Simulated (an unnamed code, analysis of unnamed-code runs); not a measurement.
# F+ centre in corundum: hyperfine coupling against experiment, part 2 of 2

Aim: the hyperfine coupling of the F+ centre in corundum, to be set beside the measurement. Set-up: LDA, 80-site cell, LDA lattice, 420 eV, k: the single point 1/4 1/4 1/4 then 2x2x2 shifted 0.5 0.5 0.5. The model is a cell of 80 host atoms with 1 O taken out. The isotropic coupling follows from the spin density at the nucleus, the nuclear g-factor and the total spin. A local or semilocal functional is the cheapest first rung.

unnamed code; LDA, 80-site cell, LDA lattice, 420 eV, k: the single point 1/4 1/4 1/4 then 2x2x2 shifted 0.5 0.5 0.5.

So far: The structure; Relaxation, charge +1.

**2. Relaxation, charge +1 (continued)**

Level of this step: plane-wave PAW DFT, LDA; relaxation of all atoms of a defect supercell (unnamed code).

Step by step:

| step | energy less that of the first step (eV) | largest force component (eV/Å) |
| --- | --- | --- |
| 1 | 0.0000 | 1.8880 |
| 2 | -0.5623 | 0.7266 |
| 3 | -0.6992 | 0.1333 |
| 4 | -0.7107 | 0.0183 |
| 5 | -0.7107 | 0.0183 |

Forces are held to the 2 operations that the run works with; a distortion that breaks them can't arise in this run.

The atoms that moved most (Å):

| atom | dx | dy | dz | length |
| --- | --- | --- | --- | --- |
| Al71 | 0.086 | -0.010 | 0.061 | 0.106 |
| Al31 | -0.034 | -0.079 | -0.061 | 0.106 |
| Al23 | -0.046 | 0.062 | -0.065 | 0.101 |
| Al24 | -0.031 | 0.071 | 0.065 | 0.101 |
| O8 | 0.054 | -0.026 | -0.007 | 0.060 |
| O69 | -0.004 | -0.060 | 0.007 | 0.060 |
| O27 | -0.019 | -0.028 | 0.035 | 0.048 |
| O35 | 0.033 | 0.003 | -0.035 | 0.048 |

The atoms nearest to the centre after the run:

| atom | distance (Å) |
| --- | --- |
| Al31 | 1.947 |
| Al71 | 1.947 |
| Al23 | 2.058 |
| Al24 | 2.058 |
| O8 | 2.449 |
| O69 | 2.449 |
| O26 | 2.574 |
| O65 | 2.574 |

Numbers from this step:

- free energy: -42649.3115 eV
- total moment: 1 μB
- integral of the absolute spin density: 1.019 μB
- spin contamination: 0.001094

The relaxation ends 9.0 meV an atom lower, with a largest force component of 0.018 eV/Å.

**3. Contact spin densities**

The relaxed structure is kept, and the final numbers are taken at the final level and k-points.

This step: plane-wave PAW DFT, LDA; single point of a defect supercell.

File point/input.yaml:

```yaml
crystal:
  lattice:
    - [4.72915286, 2.73037768, 8.59458392]
    - [-4.72915286, 2.73037768, 8.59458392]
    - [0.0, -5.46075535, 8.59458392]
  atoms:
    - { symbol: Al, position: [0.174888632, 0.177715917, 0.175122543] }
    - { symbol: Al, position: [0.07379849, 0.074600946, 0.072235684] }
[... 5 atom lines left out ...]
    - { symbol: O, position: [0.225868299, 0.020352287, 0.377934687] }
[... 6 atom lines left out ...]
    - { symbol: O, position: [0.278069119, 0.474191203, 0.62517964] }
[... 7 atom lines left out ...]
    - { symbol: Al, position: [0.320437137, 0.830115698, 0.313871737] }
    - { symbol: Al, position: [0.429562863, 0.936128263, 0.419884302] }
[... 1 atom line left out ...]
    - { symbol: O, position: [0.127686506, 0.77726271, 0.472526517] }
    - { symbol: O, position: [0.469705063, 0.626679931, 0.282631035] }
[... 3 atom lines left out ...]
    - { symbol: Al, position: [0.165185285, 0.672403759, 0.683295134] }
[... 3 atom lines left out ...]
    - { symbol: O, position: [0.280294937, 0.967368965, 0.623320069] }
[... 1 atom line left out ...]
    - { symbol: O, position: [0.471930881, 0.62482036, 0.775808797] }
[... 27 atom lines left out ...]
    - { symbol: O, position: [0.622313494, 0.777473483, 0.47273729] }
[... 3 atom lines left out ...]
    - { symbol: O, position: [0.524131701, 0.872065313, 0.229647713] }
[... 1 atom line left out ...]
    - { symbol: Al, position: [0.584814715, 0.566704866, 0.577596241] }
[... 7 atom lines left out ...]
    - { symbol: O, position: [0.527891577, 0.875277234, 0.721341082] }
total_charge: 1
basis:
  ecutwfc: 420
  xc_grid: 2
hamiltonian:
  xc: lda
kpoints:
  mp_grid: { grid: [2, 2, 2], shift: [0.5, 0.5, 0.5] }
magnetization:
  spin_polarized: true
  initial_magnetization: 1
  spin_locking: { lock_magnetization: hard }
scf:
  occupations: { method: fermi_dirac, width: 0.01 }
  max_iter: 120
output:
  forces: true
  efg: {}
  eigenvalues: true
```

Launch:

```console
$ dft run input.yaml --threads 2 --pin off --max-ram 3768MiB --backend cpu --events-out ev --progress --plain --runs-dir out
```

Numbers of over 12 decimals in the logs are rounded to 6 here.

The program printed:

```text
[...]
Crystal: 79 atoms, lattice volume = 665.859 Å³
Basis set: ecut = 420 eV, 12965 PW (Γ), exchange–correlation on 144×144×144 points (8 copies of the dense FFT grid, shifted against one another)
Bands: 268, of which v1, the nominal top of the filled ones, is band 189 counted from 1 (188 counted from 0)
Symmetry: 2 space group operations
[...]
k-points: 3 of 8 (time reversal used)
[...]
Starting moments: Σ|m| = 1 μB on 79 of 79 sites
[...]
SCF iter   1: F=—  HF=-42682.100625 eV  |F-HF|=—  |Δ(HF+E_count)|=         —  Δρ=6.27e-2 (↑6.17e-2 ↓6.27e-2)  dr2=9.76e1  dr2_m=8.54e-2  M=1.000 μB ∫|m|=1.021 μB  β_m=0.30  ethr=3.10e-3  ⟨swp⟩=6.0  Hψ=6836  notcnv=0  defer=320
[...]
atom  27  O  V_zz =    -3.409841   η = 0.6381   by run symmetry: allowed
[...]
atom  31  Al V_zz =    +2.326032   η = 0.2681   by run symmetry: allowed
[...]
atom  35  O  V_zz =    -3.409841   η = 0.6381   by run symmetry: allowed
[...]
atom  65  O  V_zz =    -4.520522   η = 0.7005   by run symmetry: allowed
[...]
atom  69  O  V_zz =    -4.085027   η = 0.3677   by run symmetry: allowed
[...]
atom  71  Al V_zz =    +2.326032   η = 0.2681   by run symmetry: allowed
[...]
--- Band table (eV; the first three rows and the last of 6) ---
[...]
[... further k-points left out ...]
[key lines of the parts left out:]
SCF converged after 10 iterations
Magnetization: 1.0000 μB (189.0000 up, 188.0000 down)
Free energy (F): -42649.556673 eV
Fermi energy:    10.677087 (↑ 12.299100, ↓ 9.284411) eV
```

Elapsed: 72 s, on 2 threads of Intel Xeon Platinum 8488C (Sapphire Rapids), shared host; peak memory 2.4 GiB.

Reading the cycles: dr2 is the Hartree energy of the density residual (eV), the measure of convergence; HF is the Harris–Foulkes estimate of the energy, which meets the free energy F at convergence.

Numbers from this step:

```
free energy                           : -42649.5567 eV
total moment                          : 1 μB
integral of the absolute spin density : 1.017 μB
spin contamination                    : 0.001059
```

The atoms' spheres hold 0.28 of the 1 μB, none over 0.03 μB.

Isotropic hyperfine couplings from the contact spin densities (Fermi contact term with core polarisation, no dipolar part), the largest:

| atom | isotope | distance from the centre (Å) | contact spin density (e/Å³) | A (MHz) |
| --- | --- | --- | --- | --- |
| Al31 | 27Al | 1.95 | 0.932 | 161.0 |
| Al71 | 27Al | 1.95 | 0.932 | 161.0 |
| Al23 | 27Al | 2.06 | 0.213 | 36.8 |
| Al24 | 27Al | 2.06 | 0.213 | 36.8 |
| O26 | 17O | 2.57 | 0.262 | -23.5 |
| O65 | 17O | 2.57 | 0.262 | -23.5 |
| O8 | 17O | 2.45 | 0.234 | -21.0 |
| O69 | 17O | 2.45 | 0.234 | -21.0 |
| O15 | 17O | 2.68 | 0.139 | -12.5 |
| O37 | 17O | 2.68 | 0.139 | -12.5 |

**4. Summary of results**

```yaml
27al_the_pair_with_the_larger_coupling: 161.0 MHz
27al_the_pair_with_the_smaller_coupling: 36.8 MHz
integral_of_the_absolute_spin_density: 1.02 μB
time_of_the_whole_chain: 2.7 min on 2 threads
```

In words: 27Al, the pair with the larger coupling: computed 161.0 MHz, measured 147 MHz; 14.0 MHz (10 %) above the measurement. 27Al, the pair with the smaller coupling: computed 36.8 MHz, measured 29.8 MHz; 7.0 MHz (23 %) above the measurement. Only the isotropic (Fermi contact) part is computed, with core polarisation; no vibrational averaging.

[Logs are printed without paths, hosts, clocks, repeated set-up lines and the standing remarks that a program may print on its own settings, such as how far it seeks lower states.]

[Hosts, paths, dates, database ids (printed as entryN), source tags and the programs' standing remarks are cut or masked in the printed files.]

[For some hosts the program warned that the k-mesh of the response run may be too coarse for force constants and the static dielectric constant; such warnings are not shown here.]
